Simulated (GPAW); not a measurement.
# AlP: optical spectrum from first principles

Wanted: where AlP starts to absorb, how strongly, and its refractive index. The cell comes from an older database entry, whose edges can differ from later determinations, mostly by under a per cent.

Method: DFT, LDA, plane-wave PAW (GPAW data sets), scalar-relativistic, RPA, optical limit, in GPAW 26.7.0.

The database entry behind the starting cell differs from later determinations by our own check (0.1 to 0.3 % short, probably kX units), so it need not match the best structure at ambient conditions.

### Step 1. Set-up

It takes space group F-43m (No. 216, cubic). The conventional cell has a = 5.451 Å, b = 5.451 Å, c = 5.451 Å, α = 90.00°, β = 90.00°, γ = 90.00°. P has 4 Al at 2.36 Å nearest. Nearest to Al lie 4 P at 2.36 Å. Farther neighbours are not listed.

Structure file:

```
P Al
1.0
     0.00000    2.72550    2.72550
     2.72550    0.00000    2.72550
     2.72550    2.72550    0.00000
P Al
1 1
Direct
  0.75000 0.75000 0.75000
  0.00000 0.00000 0.00000
```

### Step 2. Bands for the response

The response needs many more empty bands than the density does.

This step: DFT, LDA, plane-wave PAW (GPAW data sets), scalar-relativistic, bands at fixed density (GPAW 26.7.0).

nscf.py

```python
from ase.dft.bandgap import bandgap
from gpaw import GPAW, FermiDirac

calc = GPAW('gs.gpw').fixed_density(kpts={'size': (11, 11, 11), 'gamma': True}, nbands=42, convergence={'bands': 36},
                                    occupations=FermiDirac(0.001), txt='nscf.txt')
print('gap (eV)', bandgap(calc, output=None)[0])
print('direct gap (eV)', bandgap(calc, direct=True, output=None)[0])
print('top band over the Fermi level (eV)', min(calc.get_eigenvalues(kpt=k)[35] for k in range(len(calc.get_ibz_k_points()))) - calc.get_fermi_level())
calc.write('full.gpw', mode='all')
```

Started as:

```
$ OMP_NUM_THREADS=1 python nscf.py
```

Numbers of over 12 decimals in the logs are rounded to 6 here.

What it wrote:

```text
Diagonalizing LCAO Hamiltonian
Converting LCAO to pw mode
convergence criteria:
- Maximum integral of absolute [eigenst]ate change: 4e-08 eV^2 / valence electron
maximum number of iterations: 150

SCF iterations
|iter     |      energy | eigst |  dens |
|iter:   1||             | +3.99 |       |
|iter:   2||             | +2.59 |       |
|iter:   3||             | +1.54 |       |
|iter:   4||             | +0.50 |       |
|iter:   5||             | -0.43 |       |
|iter:   6||             | -1.34 |       |
|iter:   7||             | -2.26 |       |
|iter:   8||             | -3.06 |       |
|iter:   9||             | -3.78 |       |
|iter:  10||             | -4.46 |       |
|iter:  11||             | -5.10 |       |
|iter:  12||             | -5.71 |       |
|iter:  13||             | -6.30 |       |
|iter:  14||             | -6.87 |       |
|iter:  15||             | -7.42c|       |
SCF steps: 15
  __  _  _
 | _ |_)|_||  |
 |__||  | ||/\| - 26.7.0

Versions:
  Python: 3.12.14
  ASE:    3.29.0
  Numpy:  2.5.5
  Scipy:  1.18.1
  Libxc:  7.0.0

Input parameters:
  mode=PW(ecut=500.0),
  convergence={'bands': 36},
  gpts=array([20, 20, 20]),
  kpts=MonkhorstPack(size=(11, 11, 11), gamma=True),
  maxiter=150,
  nbands=42,
  occupations=Occupations(name='fermi-dirac', width=0.001, fixmagmom=False),
  parallel={},
  xc=XC(name='LDA')

--- standard output ---
gap (eV) 1.488804
direct gap (eV) 3.155022
top band over the Fermi level (eV) 38.799985
```

Run time: 44 s. Hardware: 1 thread of Arm Neoverse V2, shared host; peak memory 0.18 GiB.

Read-outs, printed or worked out from the files:

- gap on the k-mesh: 1.489 eV
- direct gap on the mesh: 3.155 eV

### Step 3. Dielectric function, RPA

Transitions between filled and empty bands, summed over the zone, give the optical response, so mesh, band count and broadening shape it.

The induced potential is part of this response.

This step: DFT, LDA, plane-wave PAW (GPAW data sets), scalar-relativistic, RPA, optical limit (GPAW 26.7.0).

df.py

```python
from gpaw.response.df import DielectricFunction

df = DielectricFunction('full.gpw', frequencies={'type': 'nonlinear', 'domega0': 0.03, 'omega2': 8},
                        ecut=50,
                        eta=0.15,
                        nbands=36,
                        txt='df.txt')
for direction in ['x']:
    df.get_dielectric_function(xc='RPA', direction=direction, filename=f'df_{direction}.csv')
```

Started as:

```
$ OMP_NUM_THREADS=1 python df.py
```

What it wrote:

```text
Using integrator: PointIntegrator
NonLinearFrequencyDescriptor(from 0.000 to 54.791 eV, 477 points)
Nonperiodic BCs:  [False False False]
Using integrator: PointIntegrator
NonLinearFrequencyDescriptor(from 0.000 to 54.791 eV, 477 points)
Nonperiodic BCs:  [False False False]

Calculating chi0 body with:
    Ground state adapter containing:
    Number of spins: 1
    Number of kpoints: 1331
    Number of irreducible kpoints: 56
    Number of completely occupied states: 4
    Number of partially occupied states: 4

    Linear response parametrization:
    q_c: [0.0, 0.0, 0.0]
    Number of frequency points: 477
    Planewave cutoff: 50.0
    Number of bands: 36
    Number of planewaves: 27
    Broadening (eta): 0.15

Integrating chi0 body.

Symmetries of q_c:
    Direct symmetries (Uq -> q): 24
    Indirect symmetries (TUq -> q): 24
In total 48 allowed symmetries.

56 groups of equivalent kpoints. 95.792637% reduction.

Integral kind: spectral function

Calculating chi0 optical extensions with:
    Ground state adapter containing:
    Number of spins: 1
    Number of kpoints: 1331
    Number of irreducible kpoints: 56
    Number of completely occupied states: 4
    Number of partially occupied states: 4

    Linear response parametrization:
    Number of frequency points: 477
    Planewave cutoff: 50.0
    Number of bands: 36
    Number of planewaves: 27
    Broadening (eta): 0.15
Integrating chi0 head and wings.

Symmetries of q_c:
    Direct symmetries (Uq -> q): 24
    Indirect symmetries (TUq -> q): 24
In total 48 allowed symmetries.

56 groups of equivalent kpoints. 95.792637% reduction.

Integral kind: spectral function wings
```

Run time: 3.7 s. Hardware: 1 thread; peak memory 0.21 GiB.

Numbers from this step:

- electronic dielectric constant ε∞, mean over x, y and z (by symmetry where fewer were run): 8.008
- main peak of Im epsilon, first axis: 4.410 eV

Some rows of df_x.csv (energy; Re and Im without local fields; Re and Im with them):

```text
0.000000, 9.062973, 0.000000, 8.008533, 0.000000
0.429336, 9.130318, 0.047740, 8.065108, 0.040102
0.878195, 9.353645, 0.103993, 8.252670, 0.087319
1.347938, 9.788999, 0.179782, 8.618109, 0.150863
1.840057, 10.552673, 0.299250, 9.258736, 0.250982
2.356191, 11.916358, 0.532389, 10.402585, 0.446929
2.898142, 14.714046, 1.229504, 12.757205, 1.045780
3.467895, 20.625907, 6.994583, 17.581946, 6.071714
4.067647, 17.399419, 22.396231, 14.783926, 17.940480
4.699832, 1.605361, 20.714061, 2.193567, 17.006779
5.367152, -2.431451, 15.116566, -0.860619, 11.918997
6.072622, -5.423527, 7.749599, -4.237174, 6.776324
6.819608, -4.420964, 5.081134, -3.146680, 4.620155
7.611886, -4.006398, 4.228834, -2.717186, 4.028459
8.453705, -3.353749, 2.222643, -2.587545, 2.476705
9.349861, -2.841947, 1.718734, -2.174858, 2.331062
10.305790, -2.195130, 1.188182, -1.669915, 1.778420
11.327680, -1.415852, 0.651694, -1.271723, 0.945194
12.422601, -0.900313, 0.470186, -0.779321, 0.655939
13.598673, -0.469386, 0.310208, -0.394118, 0.395219
```

Values under the direct gap are tails of Lorentzian lines. Im ε, E ∥ x against photon energy; read off at these points:

photon energy (eV), Im ε, E ∥ x and a bar:
```
     0.00        0.0 
     0.50        0.0 
     1.00        0.1 
     1.50        0.2 
     2.00        0.3 
     2.50        0.5 #
     3.00        1.3 ##
     3.50        6.7 #########
     4.00       16.6 #######################
     4.42       21.5 ##############################
     4.50       20.1 ############################
     5.00       14.7 ####################
     5.50       13.7 ###################
     5.56       14.1 ####################
     6.00        7.1 ##########
     6.50        6.1 #########
     7.00        4.5 ######
     7.50        4.2 ######
     8.00        3.6 #####
     8.50        2.4 ###
     9.00        2.2 ###
     9.50        1.7 ##
    10.00        1.7 ##
    10.50        1.4 ##
    11.00        1.0 #
    11.50        0.8 #
    12.00        0.8 #
    12.50        0.7 #
    13.00        0.5 #
    13.50        0.4 #
```

Re ε, E ∥ x against photon energy:

```tsv
photon energy (eV)	Re ε, E ∥ x
0.0	8.01
0.5	8.09
1.0	8.33
1.5	8.78
2.0	9.55
2.5	10.9
3.0	13.5
3.5	17.5
4.0	16.7
4.5	3.10
5.0	-1.50
5.5	-1.54
6.0	-4.80
6.5	-4.47
7.0	-2.73
7.5	-2.93
8.0	-3.34
8.5	-2.54
9.0	-1.80
9.5	-2.25
10.0	-1.30
10.5	-1.73
11.0	-1.25
11.5	-1.10
12.0	-0.957
12.5	-0.757
13.0	-0.602
13.5	-0.447
```

Values under the direct gap are tails of Lorentzian lines. Table of loss function −Im 1/ε at q → 0, E ∥ x by energy loss; read off at these points:

```tsv
energy loss (eV)	loss function −Im 1/ε at q → 0, E ∥ x
0.0	0
0.5	7.2e-4
1.0	0.00147
1.5	0.00229
2.0	0.00326
2.5	0.00455
3.0	0.00729
3.5	0.0189
4.0	0.0299
4.5	0.0487
5.0	0.0675
5.5	0.0720
6.0	0.0967
6.5	0.106
7.0	0.162
7.5	0.160
8.0	0.149
8.5	0.197
9.0	0.271
9.5	0.214
10.0	0.373
10.5	0.283
11.0	0.393
11.5	0.430
12.0	0.514
12.5	0.654
13.0	0.810
13.5	1.11
```

Values under the direct gap are tails of Lorentzian lines. Im ε, E ∥ x against photon energy; read off at these points:

```tsv
photon energy (eV)	without local fields	with local fields
0.00	0	0
0.50	0.0560	0.0470
1.00	0.121	0.102
1.50	0.211	0.177
2.00	0.354	0.297
2.50	0.641	0.539
3.00	1.56	1.34
3.50	7.69	6.67
4.00	20.7	16.6
4.38	26.6	21.4
4.42	26.3	21.5
4.50	23.8	20.1
5.00	17.5	14.7
5.50	16.7	13.7
6.00	7.89	7.11
6.50	6.24	6.14
7.00	4.94	4.53
7.50	4.32	4.18
8.00	3.08	3.60
8.50	2.14	2.41
9.00	2.12	2.24
9.50	1.27	1.72
10.00	1.53	1.67
10.50	0.878	1.39
11.00	0.807	1.05
11.50	0.589	0.782
12.00	0.565	0.805
12.50	0.471	0.657
13.00	0.357	0.481
13.50	0.305	0.407
```

The reflectivity at normal incidence, E ∥ x has structure finer than the step of the table below, so its rows give means over 0.25 eV, whole bins alone (the curve runs from 0 to 14.0 eV). Peaks (eV: height): 5.765: 59.2, 6.548: 55.7, 8.087: 55.9, 9.549: 56.9, 10.663: 55.2, 11.403: 54.7, 12.750: 52.2.

The reflectivity at normal incidence, E ∥ x by photon energy; means over each step:

```tsv
photon energy (eV)	reflectivity at normal incidence, E ∥ x (%)
0.25	22.9
0.50	23.0
0.75	23.2
1.00	23.6
1.25	24.0
1.50	24.6
1.75	25.3
2.00	26.1
2.25	27.2
2.50	28.6
2.75	30.4
3.00	32.9
3.25	36.1
3.50	39.6
3.75	41.8
4.00	46.1
4.25	48.5
4.50	50.8
4.75	50.0
5.00	50.8
5.25	48.7
5.50	50.3
5.75	58.2
6.00	55.3
6.25	50.7
6.50	54.2
6.75	51.3
7.00	47.2
7.25	45.4
7.50	48.6
7.75	47.7
8.00	53.3
8.25	53.8
8.50	53.0
8.75	49.5
9.00	45.0
9.25	46.1
9.50	54.9
9.75	49.4
10.00	42.1
10.25	44.9
10.50	52.8
10.75	53.5
11.00	50.1
11.25	50.9
11.50	53.2
11.75	47.7
12.00	48.9
12.25	49.7
12.50	48.8
12.75	51.5
13.00	50.4
13.25	47.9
13.50	47.5
13.75	41.4
```

Optical constants at common wavelengths, from n + ik = √ε:

```tsv
wavelength (nm)	n	k	R (%)	1/α
1550	2.87	0.014	23.3	9.0 µm
1064	2.91	0.021	23.8	4.0 µm
633	3.08	0.046	26.0	1.1 µm
532	3.21	0.067	27.6	628 nm
450	3.46	0.115	30.4	312 nm
308	4.44	1.942	46.8	13 nm
193	1.38	2.455	52.8	6.3 nm
```

Below the direct gap, k and the depth come from the tails of the Lorentzian lines, not from transitions.

Rows near the edge hang on the gap, which this functional as a rule makes too small, and phonon-assisted absorption is left out.

### Step 4. What came out

| Property | Result |
| --- | --- |
| electronic dielectric constant ε∞, mean over x, y and z (by symmetry where fewer were run) (RPA) | 8.01 |
| main peak of Im epsilon, first axis | 4.41 eV |

**Reading.** At this level (LDA, RPA) AlP has ε∞ = 8.01 and n = 2.87 at 1550 nm, and Im ε peaks at 4.4 eV. On the mesh the gap is 1.49 eV and the least direct gap 3.16 eV, so on this mesh the band edges lie at different points. Local fields change the static value along x from 9.06 to 8.01 (-12 %). Distinct maxima of Im ε, read by a parabola through the highest points, lie at 4.41 eV (22) and 5.56 eV (14). Excitons and phonon-assisted transitions are missing; LDA gaps are as a rule too small, which pulls the onset down and ε∞ up. The sum runs over mesh points, so small or evenly spaced maxima can still be ripples of the mesh.

[Machine, clock and banner lines and Python warnings are left out of the logs.]

[Logs are printed without paths, hosts, clocks, repeated set-up lines and the standing remarks that a program may print on its own settings, such as how far it seeks lower states.]

[Hosts, paths, dates, database ids (printed as entryN), source tags and the programs' standing remarks are cut or masked in the printed files.]
